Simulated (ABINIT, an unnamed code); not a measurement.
**A GW chain in ABINIT: RbCl (Fm-3m)**

Aim: the G0W0 gap of RbCl (Fm-3m) on LDA, step by step.

Calculated with ABINIT 10.8.3; LDA and many-body steps on it, plane waves.

The database entry behind the starting cell differs from later determinations by our own check (about 0.5 % short), so it need not match the best structure at ambient conditions.

## (1) Set-up

It takes space group Fm-3m (No. 225, cubic). Conventional cell: a = 6.548 Å, b = 6.548 Å, c = 6.548 Å, α = 90.00°, β = 90.00°, γ = 90.00°. Rb has 6 Cl at 3.27 Å nearest. Nearest to Cl lie 6 Rb at 3.27 Å. Farther neighbours and most contacts between anions are not listed.

The cell and positions come from the Crystallography Open Database and are kept as given unless a step says otherwise.

## (2) Ground state

This step: ABINIT 10.8.3; DFT, LDA, plane waves, norm-conserving pseudopotentials.

The ground-state density comes first.

run.abi reads:

```
acell 3*1.0 Angstrom
rprim 
  -0.000000000000 3.274000000000 3.274000000000
  3.274000000000 0.000000000000 3.274000000000
  3.274000000000 3.274000000000 -0.000000000000
ntypat 2
znucl 37 17
natom 2
typat 1 2
xred 
  0.000000000000 0.000000000000 0.000000000000
  0.500000000000 0.500000000000 0.500000000000
pp_dirpath "pseudos"
pseudos "Rb.upf, Cl.upf"
ecut 24
ngkpt 6 6 6
nshiftk 1
shiftk 0 0 0
kptopt 1
chksymbreak 0
nband 13
occopt 1
tolvrs 1e-10
nstep 60
prtwf 0
optforces 0
optstress 0
indata_prefix "in"
outdata_prefix "out"
tmpdata_prefix "tmp"
```

The run is started by

```bash
$ OMP_NUM_THREADS=1 mpirun -n 4 abinit run.abi > log
```

Numbers of over 12 decimals in the logs are rounded to 6 here.

The log of the run:

```text
.Version 10.8.3 of ABINIT. v10.8.2 released Aug 2026.

 Symmetries : space group Fm -3 m (#225); Bravais cF (face-center cubic)
================================================================================
 Values of the parameters that define the memory need of the present run
     intxc =       0    ionmov =       0      iscf =       7    lmnmax =       6
     lnmax =       6     mgfft =      40  mpssoang =       3    mqgrid =    3001
     natom =       2  nloc_mem =       1    nspden =       1   nspinor =       1
    nsppol =       1      nsym =      48    n1xccc =    2501    ntypat =       2
    occopt =       1   xclevel =       1
-    mband =          13        mffmem =           1         mkmem =           4
       mpw =        2683          nfft =       64000          nkpt =          16
================================================================================
  Rough estimation (10% accuracy) of disk space for files :
================================================================================

--------------------------------------------------------------------------------
------------- Echo of variables that govern the present computation ------------
--------------------------------------------------------------------------------
 -outvars: echo values of preprocessed input variables --------
            acell      1.8897261259E+00  1.8897261259E+00  1.8897261259E+00 Bohr

      chksymbreak           0
             ecut      2.40000000E+01 Hartree
-          fftalg         312

              ixc       -1012
              kpt      0.00000000E+00  0.00000000E+00  0.00000000E+00
                       1.66666667E-01  0.00000000E+00  0.00000000E+00
                       3.33333333E-01  0.00000000E+00  0.00000000E+00
                       5.00000000E-01  0.00000000E+00  0.00000000E+00
                       1.66666667E-01  1.66666667E-01  0.00000000E+00
                       3.33333333E-01  1.66666667E-01  0.00000000E+00
                       5.00000000E-01  1.66666667E-01  0.00000000E+00
                      -3.33333333E-01  1.66666667E-01  0.00000000E+00
                      -1.66666667E-01  1.66666667E-01  0.00000000E+00
   [... 5 further rows ...]
                      -3.33333333E-01  3.33333333E-01  1.66666667E-01
                      -3.33333333E-01  5.00000000E-01  1.66666667E-01
         kptrlatt        6    0    0      0    6    0      0    0    6
          kptrlen      5.24981248E+01
P           mkmem           4
            natom           2
            nband          13
            ngfft          40      40      40
             nkpt          16
            nstep          60
             nsym          48
           ntypat           2
              occ      2.000000  2.000000  2.000000  2.000000  2.000000  2.000000
                       2.000000  2.000000  0.000000  0.000000  0.000000  0.000000
                       0.000000
        optforces           0
        optstress           0
            prtwf           0
            rprim     -0.0000000000E+00  3.2740000000E+00  3.2740000000E+00
[...]
spgroup         225

           tolvrs      1.00000000E-10

             xred      0.0000000000E+00  0.0000000000E+00  0.0000000000E+00
[...]
znucl       37.00000   17.00000

================================================================================

 chkinp: Checking input parameters for consistency.

================================================================================
== DATASET  1 ==================================================================
-   mpi_nproc: 4, omp_nthreads: 1 (-1 if OMP is not activated)

--- !DatasetInfo
iteration_state: {dtset: 1, }
dimensions: {natom: 2, nkpt: 16, mband: 13, nsppol: 1, nspinor: 1, nspden: 1, mpw: 2683, }
cutoff_energies: {ecut:  24.0, pawecutdg:  -1.0, }
electrons: {nelect:   1.60000000E+01, charge:   0.00000000E+00, occopt:   1.00000000E+00, tsmear:   1.00000000E-02, }

 Real(R)+Recip(G) space primitive vectors, cartesian coordinates (Bohr,Bohr^-1):
 R(1)=  0.0000000  6.1869633  6.1869633  G(1)= -0.0808151  0.0808151  0.0808151
 R(2)=  6.1869633  0.0000000  6.1869633  G(2)=  0.0808151 -0.0808151  0.0808151
 R(3)=  6.1869633  6.1869633  0.0000000  G(3)=  0.0808151  0.0808151 -0.0808151
 Unit cell volume ucvol=  4.7365554E+02 bohr^3
 Angles (23,13,12)=  6.00000000E+01  6.00000000E+01  6.00000000E+01 degrees

 getcut: wavevector=  0.0000  0.0000  0.0000  ngfft=  40  40  40
         ecut(hartree)=     24.000   => boxcut(ratio)=   2.07299

--- Pseudopotential description ------------------------------------------------
- Rb Generated using ONCVPSP code by D. R. Hamann
- 37.00000   9.00000  180309                  znucl, zion, pspdat
12 -1012 2 -1 2226                            pspcod,pspxc,lmax,lloc,mmax
     nproj     2     2     2
  pspatm : epsatm=   34.43095479
         --- l  ekb(1:nproj) -->
[...]
pspatm: atomic psp has been read  and splines computed

- Cl Generated using ONCVPSP code by D. R. Hamann
- 17.00000   7.00000  180309                  znucl, zion, pspdat
12 -1012 2 -1 1016                            pspcod,pspxc,lmax,lloc,mmax
     nproj     2     2     2
  pspatm : epsatm=    8.88507506
         --- l  ekb(1:nproj) -->
[...]
2   -2.920207   -0.831515
 pspatm: atomic psp has been read  and splines computed

   6.93056478E+02                                ecore*ucvol(ha*bohr**3)
--------------------------------------------------------------------------------

_setup2: Arith. and geom. avg. npw (full set) are    2660.634    2660.619

================================================================================

--- !BeginCycle
iteration_state: {dtset: 1, }
solver: {iscf: 7, nstep: 60, nline: 4, wfoptalg: 0, }
tolerances: {tolvrs: 1.00E-10, }

     iter   Etot(hartree)      deltaE(h)  residm     vres2
 ETOT  1  -43.624585362381    -4.362E+01 2.396E-02 9.837E+01
 ETOT  2  -43.649243677423    -2.466E-02 6.687E-03 7.240E+00
 ETOT  3  -43.651392970346    -2.149E-03 4.685E-03 7.623E-01
 ETOT  4  -43.651484368947    -9.140E-05 8.762E-04 2.674E-03
 ETOT  5  -43.651484530210    -1.613E-07 4.154E-04 1.780E-04
 ETOT  6  -43.651484546652    -1.644E-08 1.322E-04 6.802E-06
 ETOT  7  -43.651484547195    -5.434E-10 9.170E-05 3.358E-07
 ETOT  8  -43.651484547218    -2.333E-11 7.793E-05 2.143E-09
 ETOT  9  -43.651484547220    -1.556E-12 6.776E-05 1.963E-11

 At SCF step    9       vres2   =  1.96E-11 < tolvrs=  1.00E-10 =>converged.

--- !ResultsGS
iteration_state: {dtset: 1, }
comment   : Summary of ground state results
lattice_vectors:
- [ -0.0000000,   6.1869633,   6.1869633, ]
- [  6.1869633,   0.0000000,   6.1869633, ]
- [  6.1869633,   6.1869633,  -0.0000000, ]
lattice_lengths: [   8.74969,    8.74969,    8.74969, ]
lattice_angles: [ 60.000,  60.000,  60.000, ] # degrees, (23, 13, 12)
lattice_volume:   4.7365554E+02
convergence: {deltae: -1.556E-12, res2:  1.963E-11, residm:  6.776E-05, diffor:  0.000E+00, }
etotal    :  -4.36514845E+01
entropy   :   0.00000000E+00
fermie    :  -5.92517221E-02
cartesian_stress_tensor: null
pressure_GPa: null
xred      :
- [  0.0000E+00,   0.0000E+00,   0.0000E+00, Rb]
- [  5.0000E-01,   5.0000E-01,   5.0000E-01, Cl]
cartesian_forces: null
force_length_stats: {min: null, max: null, mean: null, }

 Integrated electronic density in atomic spheres:
 ------------------------------------------------
 Atom  Sphere_radius  Integrated_density
    1        2.00000          6.01172284
    2        2.00000          5.04743339
================================================================================

 ----iterations are completed or convergence reached----

 Mean square residual over all n,k,spin=   51.396E-08; max=  67.764E-06
 reduced coordinates (array xred) for    2 atoms
       0.000000000000      0.000000000000      0.000000000000
       0.500000000000      0.500000000000      0.500000000000
 rms dE/dt=  0.0000E+00; max dE/dt=  0.0000E+00; dE/dt below (all hartree)
    1       0.000000000000      0.000000000000      0.000000000000
    2       0.000000000000      0.000000000000      0.000000000000

 cartesian coordinates (angstrom) at end:
    1      0.000000     0.000000     0.000000
    2      3.274000     3.274000     3.274000
 length scales=  1.889726125908  1.889726125908  1.889726125908 bohr
              =  1.000000000000  1.000000000000  1.000000000000 angstroms
 prteigrs : about to open file out_EIG
 Fermi (or HOMO) energy (hartree) =  -0.05925   Average Vxc (hartree)=  -0.29840
 Eigenvalues (hartree) for nkpt=  16  k points:
 kpt#   1, nband= 13, wtk=  0.00463, kpt=  0.0000  0.0000  0.0000 (reduced coord)
  -0.93497   -0.49804   -0.34860   -0.34860   -0.34860   -0.05925   -0.05925   -0.05925
   0.10961    0.22437    0.22437    0.22437    0.26264
 prteigrs : prtvol=0 or 1, do not print more k-points.

--- !EnergyTerms
iteration_state     : {dtset: 1, }
comment             : Components of total free energy in Hartree
kinetic             :  1.28551446947545E+01
hartree             :  7.77591042699986E+00
xc                  : -1.15134807934089E+01
Ewald energy        : -2.96324049971406E+01
psp_core            :  1.46320778815660E+00
local_psp           : -2.56623303888465E+01
non_local_psp       :  1.06246872226521E+00
total_energy        : -4.36514845472199E+01
total_energy_eV     : -1.18781740622487E+03
band_energy         : -5.40696724536359E+00

== END DATASET(S) ==============================================================
================================================================================

 -outvars: echo values of variables after computation  --------
           etotal     -4.3651484547E+01
            nband          13
             nkpt          16
          spgroup         225
 [... the other variables as echoed above ...]

 Calculation completed.
```

The job ended after 11 s (4 MPI ranks of Arm Neoverse N1, shared host; peak memory 0.29 GiB).

This step gave:

```
total energy               : -1187.8174 eV
gap                        : 4.595 eV
k of the valence top       : 0, 0, 0
k of the conduction bottom : 0, 0, 0
least direct gap           : 4.595 eV
```

The gap is direct, at Γ.

## (3) Bands along the symmetry lines

Levels along a band path, at the cheap level, show where the edges lie and whether the meshes to come will hold them.

run.abi reads:

```
acell 3*1.0 Angstrom
rprim 
  -0.000000000000 3.274000000000 3.274000000000
  3.274000000000 0.000000000000 3.274000000000
  3.274000000000 3.274000000000 -0.000000000000
ntypat 2
znucl 37 17
natom 2
typat 1 2
xred 
  0.000000000000 0.000000000000 0.000000000000
  0.500000000000 0.500000000000 0.500000000000
pp_dirpath "pseudos"
pseudos "Rb.upf, Cl.upf"
ecut 24
iscf -2
irdden 1
kptopt 0
nkpt 50
kpt 
  0.00000000 0.00000000 0.00000000
  0.06250000 0.00000000 0.06250000
  0.12500000 0.00000000 0.12500000
  0.18750000 0.00000000 0.18750000
  0.25000000 0.00000000 0.25000000
  0.31250000 0.00000000 0.31250000
  0.37500000 0.00000000 0.37500000
  0.43750000 0.00000000 0.43750000
  0.50000000 0.00000000 0.50000000
  0.51562500 0.03125000 0.51562500
  0.53125000 0.06250000 0.53125000
  0.54687500 0.09375000 0.54687500
  0.56250000 0.12500000 0.56250000
  0.57812500 0.15625000 0.57812500
  0.59375000 0.18750000 0.59375000
  0.60937500 0.21875000 0.60937500
  0.62500000 0.25000000 0.62500000
  0.37500000 0.37500000 0.75000000
  0.32812500 0.32812500 0.65625000
  0.28125000 0.28125000 0.56250000
  0.23437500 0.23437500 0.46875000
  0.18750000 0.18750000 0.37500000
  0.14062500 0.14062500 0.28125000
  0.09375000 0.09375000 0.18750000
  0.04687500 0.04687500 0.09375000
  0.00000000 0.00000000 0.00000000
  0.06250000 0.06250000 0.06250000
  0.12500000 0.12500000 0.12500000
  0.18750000 0.18750000 0.18750000
  0.25000000 0.25000000 0.25000000
  0.31250000 0.31250000 0.31250000
  0.37500000 0.37500000 0.37500000
  0.43750000 0.43750000 0.43750000
  0.50000000 0.50000000 0.50000000
  0.50000000 0.46875000 0.53125000
  0.50000000 0.43750000 0.56250000
  0.50000000 0.40625000 0.59375000
  0.50000000 0.37500000 0.62500000
  0.50000000 0.34375000 0.65625000
  0.50000000 0.31250000 0.68750000
  0.50000000 0.28125000 0.71875000
  0.50000000 0.25000000 0.75000000
  0.50000000 0.21875000 0.71875000
  0.50000000 0.18750000 0.68750000
  0.50000000 0.15625000 0.65625000
  0.50000000 0.12500000 0.62500000
  0.50000000 0.09375000 0.59375000
  0.50000000 0.06250000 0.56250000
  0.50000000 0.03125000 0.53125000
  0.50000000 0.00000000 0.50000000
istwfk *1
nband 15
nbdbuf 2
tolwfr 1e-08
nstep 40
prtwf 0
prtvol 0
indata_prefix "in"
outdata_prefix "out"
tmpdata_prefix "tmp"
```

The log of the run:

```text
.Version 10.8.3 of ABINIT. v10.8.2 released Aug 2026.

 Symmetries : space group Fm -3 m (#225); Bravais cF (face-center cubic)
[... echo of the input left out ...]
== DATASET  1 ==================================================================
-   mpi_nproc: 4, omp_nthreads: 1 (-1 if OMP is not activated)

--- !DatasetInfo
iteration_state: {dtset: 1, }
dimensions: {natom: 2, nkpt: 50, mband: 15, nsppol: 1, nspinor: 1, nspden: 1, mpw: 2698, }
cutoff_energies: {ecut:  24.0, pawecutdg:  -1.0, }
electrons: {nelect:   1.60000000E+01, charge:   0.00000000E+00, occopt:   1.00000000E+00, tsmear:   1.00000000E-02, }

 Real(R)+Recip(G) space primitive vectors, cartesian coordinates (Bohr,Bohr^-1):
 R(1)=  0.0000000  6.1869633  6.1869633  G(1)= -0.0808151  0.0808151  0.0808151
 R(2)=  6.1869633  0.0000000  6.1869633  G(2)=  0.0808151 -0.0808151  0.0808151
 R(3)=  6.1869633  6.1869633  0.0000000  G(3)=  0.0808151  0.0808151 -0.0808151
 Unit cell volume ucvol=  4.7365554E+02 bohr^3
 Angles (23,13,12)=  6.00000000E+01  6.00000000E+01  6.00000000E+01 degrees

 getcut: wavevector=  0.0000  0.0000  0.0000  ngfft=  40  40  40
         ecut(hartree)=     24.000   => boxcut(ratio)=   2.07299

--- Pseudopotential description ------------------------------------------------
- Rb Generated using ONCVPSP code by D. R. Hamann
- 37.00000   9.00000  180309                  znucl, zion, pspdat
12 -1012 2 -1 2226                            pspcod,pspxc,lmax,lloc,mmax
     nproj     2     2     2
  pspatm : epsatm=   34.43095479
         --- l  ekb(1:nproj) -->
             0    9.016699   -0.508289
             1    3.217695   -0.387021
             2    1.152608   -1.054299
 pspatm: atomic psp has been read  and splines computed

- Cl Generated using ONCVPSP code by D. R. Hamann
- 17.00000   7.00000  180309                  znucl, zion, pspdat
12 -1012 2 -1 1016                            pspcod,pspxc,lmax,lloc,mmax
     nproj     2     2     2
  pspatm : epsatm=    8.88507506
         --- l  ekb(1:nproj) -->
[...]
pspatm: atomic psp has been read  and splines computed

--------------------------------------------------------------------------------

================================================================================
 prteigrs : about to open file out_EIG
 Non-SCF case, kpt    1 (  0.00000  0.00000  0.00000), residuals and eigenvalues=
  3.47E-09  3.81E-09  4.22E-09  5.66E-09  9.19E-09  3.85E-09  5.97E-09  9.08E-09
  3.64E-09  6.19E-09  9.22E-09  7.84E-09  8.86E-09  3.20E-09  6.06E-09
 -9.3497E-01 -4.9804E-01 -3.4860E-01 -3.4860E-01 -3.4860E-01 -5.9252E-02
 -5.9252E-02 -5.9252E-02  1.0961E-01  2.2437E-01  2.2437E-01  2.2437E-01
[...]
Non-SCF case, kpt    2 (  0.06250  0.00000  0.06250), residuals and eigenvalues=
  3.34E-09  4.70E-09  2.47E-09  5.63E-09  3.55E-09  4.18E-09  3.12E-09  4.97E-09
[...]
5.72E-09  3.57E-09  3.83E-09  7.38E-09  5.36E-09  7.58E-09  1.89E-09  6.44E-09
  6.35E-09  6.02E-09  4.48E-09  8.79E-09  8.92E-09  3.92E-09  8.06E-09
[...]
Non-SCF case, kpt   49 (  0.50000  0.03125  0.53125), residuals and eigenvalues=
[...]
Non-SCF case, kpt   50 (  0.50000  0.00000  0.50000), residuals and eigenvalues=
[...]
-9.3412E-01 -4.9607E-01 -3.5944E-01 -3.5283E-01 -3.5283E-01 -7.1760E-02
 -6.3143E-02 -6.3143E-02  1.5536E-01  2.2607E-01  2.8464E-01  3.0510E-01
[...]
--- !ResultsGS
iteration_state: {dtset: 1, }
comment   : Summary of ground state results
lattice_vectors:
- [ -0.0000000,   6.1869633,   6.1869633, ]
- [  6.1869633,   0.0000000,   6.1869633, ]
- [  6.1869633,   6.1869633,  -0.0000000, ]
lattice_lengths: [   8.74969,    8.74969,    8.74969, ]
lattice_angles: [ 60.000,  60.000,  60.000, ] # degrees, (23, 13, 12)
lattice_volume:   4.7365554E+02
convergence: {deltae:  0.000E+00, res2:  0.000E+00, residm:  9.982E-09, diffor:  0.000E+00, }
etotal    :  -4.36514845E+01
entropy   :   0.00000000E+00
fermie    :  -5.92517221E-02
cartesian_stress_tensor: null
pressure_GPa: null
xred      :
- [  0.0000E+00,   0.0000E+00,   0.0000E+00, Rb]
- [  5.0000E-01,   5.0000E-01,   5.0000E-01, Cl]
cartesian_forces: null
force_length_stats: {min: null, max: null, mean: null, }

 Integrated electronic density in atomic spheres:
 ------------------------------------------------
 Atom  Sphere_radius  Integrated_density
[...]
================================================================================

 ----iterations are completed or convergence reached----

 Mean square residual over all n,k,spin=   58.326E-10; max=  99.821E-10
 reduced coordinates (array xred) for    2 atoms
       0.000000000000      0.000000000000      0.000000000000
       0.500000000000      0.500000000000      0.500000000000

 cartesian coordinates (angstrom) at end:
    1      0.000000     0.000000     0.000000
    2      3.274000     3.274000     3.274000
 length scales=  1.889726125908  1.889726125908  1.889726125908 bohr
              =  1.000000000000  1.000000000000  1.000000000000 angstroms
 prteigrs : about to open file out_EIG
 Eigenvalues (hartree) for nkpt=  50  k points:
 kpt#   1, nband= 15, wtk=  1.00000, kpt=  0.0000  0.0000  0.0000 (reduced coord)
[...]
kpt#   2, nband= 15, wtk=  1.00000, kpt=  0.0625  0.0000  0.0625 (reduced coord)
[...]
kpt#   3, nband= 15, wtk=  1.00000, kpt=  0.1250  0.0000  0.1250 (reduced coord)
[...]
kpt#  49, nband= 15, wtk=  1.00000, kpt=  0.5000  0.0313  0.5313 (reduced coord)
  -0.93412   -0.49613   -0.35938   -0.35289   -0.35265   -0.07172   -0.06370   -0.06328
   0.15634    0.22736    0.28279    0.30609    0.31550    0.36974    0.37040
 kpt#  50, nband= 15, wtk=  1.00000, kpt=  0.5000  0.0000  0.5000 (reduced coord)
  -0.93412   -0.49607   -0.35944   -0.35283   -0.35283   -0.07176   -0.06314   -0.06314
   0.15536    0.22607    0.28464    0.30510    0.31644    0.36966    0.36966

== END DATASET(S) ==============================================================
================================================================================

 -outvars: echo values of variables after computation  --------
            nband          15
             nkpt          50
          spgroup         225
 [... the other variables as echoed above ...]

 Calculation completed.
```

Wall time 19 s (4 MPI ranks); peak memory 0.27 GiB; 77 s of CPU time.

Numbers from this step:

- gap: 4.595 eV
- k of the valence top: 0, 0, 0
- k of the conduction bottom: 0, 0, 0
- least direct gap: 4.595 eV

The gap is 4.595 eV, as in the run before at this level.

Electronic bands along the path, in eV, zero at the top of the highest filled band; v1 is the highest filled band, c1 the lowest empty one:

```tsv
point	v4	v3	v2	v1	c1	c2	c3	c4
Γ	-7.87	0.00	0.00	0.00	4.59	7.72	7.72	7.72
halfway	-7.89	-0.58	-0.07	-0.07	6.01	6.54	9.26	9.28
X	-7.99	-0.34	-0.11	-0.11	5.84	7.76	9.36	9.91
halfway	-7.97	-0.33	-0.21	-0.15	6.05	8.04	9.02	10.03
U	-7.94	-0.44	-0.30	-0.24	6.60	8.39	8.79	9.54
jump to K	-7.94	-0.44	-0.30	-0.24	6.60	8.39	8.79	9.54
halfway	-7.85	-0.66	-0.29	-0.12	6.31	7.28	8.57	9.30
Γ	-7.87	0.00	0.00	0.00	4.59	7.72	7.72	7.72
halfway	-7.86	-0.54	-0.19	-0.19	5.91	7.45	8.50	8.50
L	-7.85	-0.96	-0.37	-0.37	7.38	7.69	9.98	9.98
halfway	-7.87	-0.72	-0.32	-0.31	7.38	7.55	9.53	9.64
W	-7.86	-0.49	-0.26	-0.26	7.34	7.34	9.06	9.17
halfway	-7.92	-0.32	-0.30	-0.16	6.26	8.25	8.66	9.86
X	-7.99	-0.34	-0.11	-0.11	5.84	7.76	9.36	9.91
```

(Part 1 of 2 ends here.)

[Paths, hosts, dates, memory and timing lines, banners, echoed tables and standing remarks are left out of the program output.]

[Logs are printed without paths, hosts, clocks, repeated set-up lines and the standing remarks that a program may print on its own settings, such as how far it seeks lower states.]

[Runs of the session that timed out or met a known fault of the program may be left out.]

[Hosts, paths, dates, database ids (printed as entryN), source tags and the programs' standing remarks are cut or masked in the printed files.]

[G0W0 gaps are taken among the corrected bands and points alone; a level outside them can change the order at an edge.]

[Where the unnamed code stands beside ABINIT at settings called matched, ABINIT's density can come from a denser mesh and the files from another edition; pairs whose starting gaps differed by over 0.03 eV were left out, so agreement reads better than it is.]
